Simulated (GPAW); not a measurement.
## NaHF2 (R-3m): changed settings of a GW run in GPAW

Aim: change inputs of a GW run on NaHF2 (R-3m) and see what moves.

Method: LDA and many-body steps on it, plane waves, in GPAW 26.7.0.

### 1. The starting structure

It takes space group R-3m (No. 166, trigonal). The conventional cell has a = 3.474 Å, b = 3.474 Å, c = 13.750 Å, α = 90.00°, β = 90.00°, γ = 120.00°. Nearest to Na lie 6 F at 2.32 Å. H has 2 F at 1.13 Å nearest. Nearest to F lie 1 H at 1.13 Å and 3 Na at 2.32 Å. Farther neighbours and most contacts between anions are not listed.

Structure file:

```
Na H F
1.0
     1.73700    1.00286    4.58333
    -1.73700    1.00286    4.58333
     0.00000   -2.00571    4.58333
Na H F
1 1 2
Direct
  0.00000 0.00000 0.00000
  0.50000 0.50000 0.50000
  0.41760 0.41760 0.41760
  0.58240 0.58240 0.58240
```

The cell and positions come from the Crystallography Open Database and are kept as given unless a step says otherwise.

### 2. Base

This step: GPAW 26.7.0; G0W0 on LDA, plane waves, PAW.

G0W0 replaces the xc potential by the self-energy, built once from these orbitals. Only a window of levels is corrected, while the sums run over the empty bands that the input names.

File run.py:

```python
import json
import numpy as np
from gpaw.mpi import world
from gpaw.response.g0w0 import G0W0

gw = G0W0('full.gpw',
    filename='gw',
    kpts=[0, 12],
    bands=(9, 13),
    ecut=60,
    nbands=50,
    integrate_gamma='WS',
    ppa=True)
gw.calculate()
res = {mode: {k: v for k, v in r.items() if k != 'sigma_eskwn'}
       for mode, r in gw.all_results.items()}

if world.rank == 0:
    with open('result.json', 'w') as f:
        json.dump(res, f, default=lambda x: x.tolist())
```

Command:

```bash
mpirun -n 4 gpaw python run.py
```

Numbers of over 12 decimals in the logs are rounded to 6 here.

What it wrote:

```text
Using integrator: PointIntegrator
FrequencyGridDescriptor(from 0.000+0.000j to 0.000+27.211j eV, 2 points)
Nonperiodic BCs:  [False False False]
Using integrator: PointIntegrator
FrequencyGridDescriptor(from 0.000+0.000j to 0.000+27.211j eV, 2 points)
Nonperiodic BCs:  [False False False]
  ___  _ _ _
 |   || | | |
 | | || | | |
 |__ ||_____|
 |___|

BZ k-points: Symmetries present (total): 12

  [... matrices ...]
64 k-points: 4 x 4 x 4 Monkhorst-Pack grid + [1/8,1/8,1/8]
13 k-points in the irreducible part of the Brillouin zone
       k-points in crystal coordinates                weights
   0:     0.00000000    0.00000000    0.00000000          1/64
   1:     0.25000000    0.00000000   -0.25000000          6/64
   2:     0.25000000    0.00000000    0.00000000          6/64
   3:     0.25000000    0.25000000   -0.25000000          6/64
   4:     0.25000000    0.25000000    0.00000000          6/64
   5:     0.25000000    0.25000000    0.25000000          2/64
   6:     0.50000000    0.00000000    0.00000000          3/64
   7:     0.50000000    0.25000000   -0.25000000          6/64
   8:     0.50000000    0.25000000    0.00000000         12/64
   9:     0.50000000    0.25000000    0.25000000          6/64
          ...
  12:     0.50000000    0.50000000    0.50000000          1/64

Distributing spins, k-points and bands (1 x 2 x 4) over 4 processes
Number of blocks: 1

Quasi particle states:
k-points (IBZ indices): [0, 12]
Band range: (9, 13)
  [... matrices ...]
Computational parameters:
Plane wave cut-off: 60 eV
Number of bands: 50
Coulomb cutoff: None
Broadening: 0.1 eV

fxc modes: GW
Kernel: RPA
Using Godby-Needs plasmon-pole approximation:
  Fitting energy: i*E0, E0 = 1.000 Hartree
Summing all q:

Calculating screened Coulomb potential
No Coulomb truncation
FrequencyGridDescriptor(from 0.000+0.000j to 0.000+27.211j eV, 2 points)
Removing empty qpoint cache files...

Calculating chi0 body with:
    Ground state adapter containing:
    Number of spins: 1
    Number of kpoints: 64
    Number of irreducible kpoints: 13
    Number of completely occupied states: 11
    Number of partially occupied states: 11
    Occupied states memory: 4.531860 M / cpu

    Linear response parametrization:
    q_c: [0.0, 0.0, 0.0]
    Number of frequency points: 2
    Planewave cutoff: 60.0
    Number of bands: 50
    Number of planewaves: 53
    Broadening (eta): 1e-06
    comm.size: 4
    kncomm.size: 4
    blockcomm.size: 1

    Memory estimate of potentially large arrays:
        chi0_wGG: 0.085724 M / cpu
Integrating chi0 body.

Symmetries of q_c:
    Direct symmetries (Uq -> q): 12
    Indirect symmetries (TUq -> q): 0
In total 12 allowed symmetries.

  [... matrices ...]
13 groups of equivalent kpoints. 79.6875% reduction.

Integral kind: response function
Integrating chi0 head and wings.

Symmetries of q_c:
    Direct symmetries (Uq -> q): 12
    Indirect symmetries (TUq -> q): 0
In total 12 allowed symmetries.

  [... matrices ...]
13 groups of equivalent kpoints. 79.6875% reduction.

Integral kind: response function wings

Calculating chi0 body with:
    Ground state adapter containing:
    Number of spins: 1
    Number of kpoints: 64
    Number of irreducible kpoints: 13
    Number of completely occupied states: 11
    Number of partially occupied states: 11
    Occupied states memory: 4.531860 M / cpu

[... the further q-points ...]

Results:
f:      Occupation numbers
eps:     KS-eigenvalues [eV]
vxc:     KS vxc [eV]
exx:     Exact exchange [eV]
sigma:   Self-energies [eV]
dsigma:  Self-energy derivatives
Z:       Renormalization factors
qp:      QP-energies [eV]

k-point 0 (0): (0.000, 0.000, 0.000)                GW
band       f     eps     vxc     exx   sigma  dsigma       Z      qp
                                                                   GW
   9   1.000  -4.065 -23.480 -31.328   4.397  -0.196   0.836  -6.950
  10   1.000  -3.997 -24.686 -31.603   4.034  -0.185   0.844  -6.430
  11   0.000   2.766  -9.441  -4.885  -2.251  -0.093   0.915   4.875
  12   0.000   9.039  -8.665  -3.548  -2.457  -0.098   0.911  11.462

k-point 1 (12): (0.500, 0.500, 0.500)                GW
band       f     eps     vxc     exx   sigma  dsigma       Z      qp
                                                                   GW
   9   1.000  -3.829 -23.975 -31.777   4.418  -0.195   0.837  -6.661
  10   1.000  -3.829 -23.975 -31.777   4.418  -0.195   0.837  -6.660
  11   0.000   4.497  -8.816  -4.289  -2.187  -0.094   0.914   6.635
  12   0.000   5.629 -11.855  -6.715  -2.269  -0.105   0.905   8.228
```

Elapsed: 37 s, on 4 MPI ranks of Arm Neoverse V1, shared host; peak memory 1.5 GiB; 2.4 min of CPU time.

This step gave:

| Property | Result |
| --- | --- |
| G0W0 gap on the points computed | 11.30 eV |
| least direct G0W0 gap on the computed points | 11.30 eV |
| Z at the valence top | 0.8439 |
| Z at the conduction bottom | 0.9149 |
| starting gap on the mesh | 6.595 eV |
| k of the valence top | 0, 0, 0 |
| k of the conduction bottom | 0, 0, 0 |

The gap on the mesh goes from 6.60 eV to 11.30 eV, a correction of +4.71 eV.

### 3. Fewer bands

Changes to run.py since step 2:

```diff
@@ -9,4 +9,4 @@
     bands=(9, 13),
-    ecut=60,
-    nbands=50,
+    ecut=80,
+    nbands=21,
     integrate_gamma='WS',
```

Command:

```bash
mpirun -n 4 gpaw python run.py
```

What it wrote:

```text
Using integrator: PointIntegrator
FrequencyGridDescriptor(from 0.000+0.000j to 0.000+27.211j eV, 2 points)
Nonperiodic BCs:  [False False False]
Using integrator: PointIntegrator
FrequencyGridDescriptor(from 0.000+0.000j to 0.000+27.211j eV, 2 points)
Nonperiodic BCs:  [False False False]
  ___  _ _ _
 |   || | | |
 | | || | | |
 |__ ||_____|
 |___|

BZ k-points: Symmetries present (total): 12

  [... matrices ...]
64 k-points: 4 x 4 x 4 Monkhorst-Pack grid + [1/8,1/8,1/8]
13 k-points in the irreducible part of the Brillouin zone
       k-points in crystal coordinates                weights
   0:     0.00000000    0.00000000    0.00000000          1/64
   1:     0.25000000    0.00000000   -0.25000000          6/64
   2:     0.25000000    0.00000000    0.00000000          6/64
[...]
9:     0.50000000    0.25000000    0.25000000          6/64
          ...
  12:     0.50000000    0.50000000    0.50000000          1/64

Distributing spins, k-points and bands (1 x 2 x 4) over 4 processes
Number of blocks: 1

Quasi particle states:
k-points (IBZ indices): [0, 12]
Band range: (9, 13)
  [... matrices ...]
Computational parameters:
Plane wave cut-off: 80 eV
Number of bands: 21
Coulomb cutoff: None
Broadening: 0.1 eV

fxc modes: GW
Kernel: RPA
Using Godby-Needs plasmon-pole approximation:
  Fitting energy: i*E0, E0 = 1.000 Hartree
Summing all q:

Calculating screened Coulomb potential
No Coulomb truncation
FrequencyGridDescriptor(from 0.000+0.000j to 0.000+27.211j eV, 2 points)
Removing empty qpoint cache files...

Calculating chi0 body with:
    Ground state adapter containing:
    Number of spins: 1
    Number of kpoints: 64
    Number of irreducible kpoints: 13
    Number of completely occupied states: 11
    Number of partially occupied states: 11
[...]
q_c: [0.0, 0.0, 0.0]
    Number of frequency points: 2
    Planewave cutoff: 80.0
    Number of bands: 21
    Number of planewaves: 91
    Broadening (eta): 1e-06
    comm.size: 4
    kncomm.size: 4
    blockcomm.size: 1

    Memory estimate of potentially large arrays:
        chi0_wGG: 0.252716 M / cpu
Integrating chi0 body.

Symmetries of q_c:
    Direct symmetries (Uq -> q): 12
    Indirect symmetries (TUq -> q): 0
In total 12 allowed symmetries.

  [... matrices ...]
13 groups of equivalent kpoints. 79.6875% reduction.

Integral kind: response function
Integrating chi0 head and wings.

Symmetries of q_c:
    Direct symmetries (Uq -> q): 12
    Indirect symmetries (TUq -> q): 0
In total 12 allowed symmetries.

  [... matrices ...]
13 groups of equivalent kpoints. 79.6875% reduction.

Integral kind: response function wings

Calculating chi0 body with:
    Ground state adapter containing:
    Number of spins: 1
    Number of kpoints: 64
    Number of irreducible kpoints: 13
    Number of completely occupied states: 11
    Number of partially occupied states: 11
    Occupied states memory: 4.531860 M / cpu

[... the further q-points ...]

Results:
f:      Occupation numbers
eps:     KS-eigenvalues [eV]
vxc:     KS vxc [eV]
exx:     Exact exchange [eV]
sigma:   Self-energies [eV]
dsigma:  Self-energy derivatives
Z:       Renormalization factors
qp:      QP-energies [eV]

k-point 0 (0): (0.000, 0.000, 0.000)                GW
band       f     eps     vxc     exx   sigma  dsigma       Z      qp
                                                                   GW
   9   1.000  -4.065 -23.480 -31.328   4.574  -0.217   0.821  -6.754
  10   1.000  -3.997 -24.686 -31.603   4.094  -0.207   0.829  -6.337
  11   0.000   2.766  -9.441  -4.885  -1.612  -0.091   0.917   5.465
[...]
k-point 1 (12): (0.500, 0.500, 0.500)                GW
band       f     eps     vxc     exx   sigma  dsigma       Z      qp
                                                                   GW
[...]
11   0.000   4.497  -8.816  -4.289  -1.599  -0.094   0.914   7.173
  12   0.000   5.629 -11.855  -6.715  -1.587  -0.103   0.906   8.849
```

Wall time 17 s (4 MPI ranks); peak memory 1.5 GiB; 68 s of CPU time.

This step gave:

```yaml
g0w0_gap_on_the_points_computed: 11.80 eV
least_direct_g0w0_gap_on_the_computed_points: 11.80 eV
z_at_the_valence_top: 0.8288
z_at_the_conduction_bottom: 0.9167
starting_gap_on_the_mesh: 6.595 eV
k_of_the_valence_top: 0, 0, 0
k_of_the_conduction_bottom: 0, 0, 0
```

### 4. Unknown treatment of q = 0

Changes to run.py since step 3:

```diff
@@ -10,4 +10,4 @@
     ecut=80,
-    nbands=21,
-    integrate_gamma='WS',
+    nbands=77,
+    integrate_gamma='analytic',
     ppa=True)
```

Command:

```bash
mpirun -n 4 gpaw python run.py
```

What it wrote:

```text

--- the script ended with ---
KeyError: 'analytic'
```

Elapsed: 12 s, on 4 MPI ranks; peak memory 0.48 GiB.

The run stopped with an error after 12 s.

The fault put into this input: unknown treatment of q = 0.

### 5. Side by side

Times are wall times on 4 MPI ranks of Arm Neoverse V1, shared host, good to a factor of about two.

```csv
run,mesh,bands,screening cutoff (eV),DFT gap (eV),gap on the mesh (eV),direct (eV),time
base,4×4×4,50,60,6.595,11.305,11.305,37 s
fewer bands,4×4×4,21,80,6.595,11.802,11.802,17 s
```

### 6. What came out

```yaml
base: 11.305 eV
fewer_bands: 11.802 eV
known_limits: not at the basis limit
```

**Reading.** Fewer bands: +0.497 eV against base (keys changed: ecut_chi and nbands; the shift is their joint effect). Bands and cutoff are finite, so the gap is not at the basis limit. The miss can reach some tenths of an eV and take either sign; the mesh is an error of its own. These stock PAW sets were not made for GW. In the G0W0 runs levels were corrected at 2 k points alone, so a gap called «on the mesh» is the least over those, and an edge elsewhere would be missed.

[Paths, hosts, dates, memory and timing lines, banners, echoed tables and standing remarks are left out of the program output.]

[Logs are printed without paths, hosts, clocks, repeated set-up lines and the standing remarks that a program may print on its own settings, such as how far it seeks lower states.]

[Runs of the session that timed out or met a known fault of the program may be left out.]

[Hosts, paths, dates, database ids (printed as entryN), source tags and the programs' standing remarks are cut or masked in the printed files.]
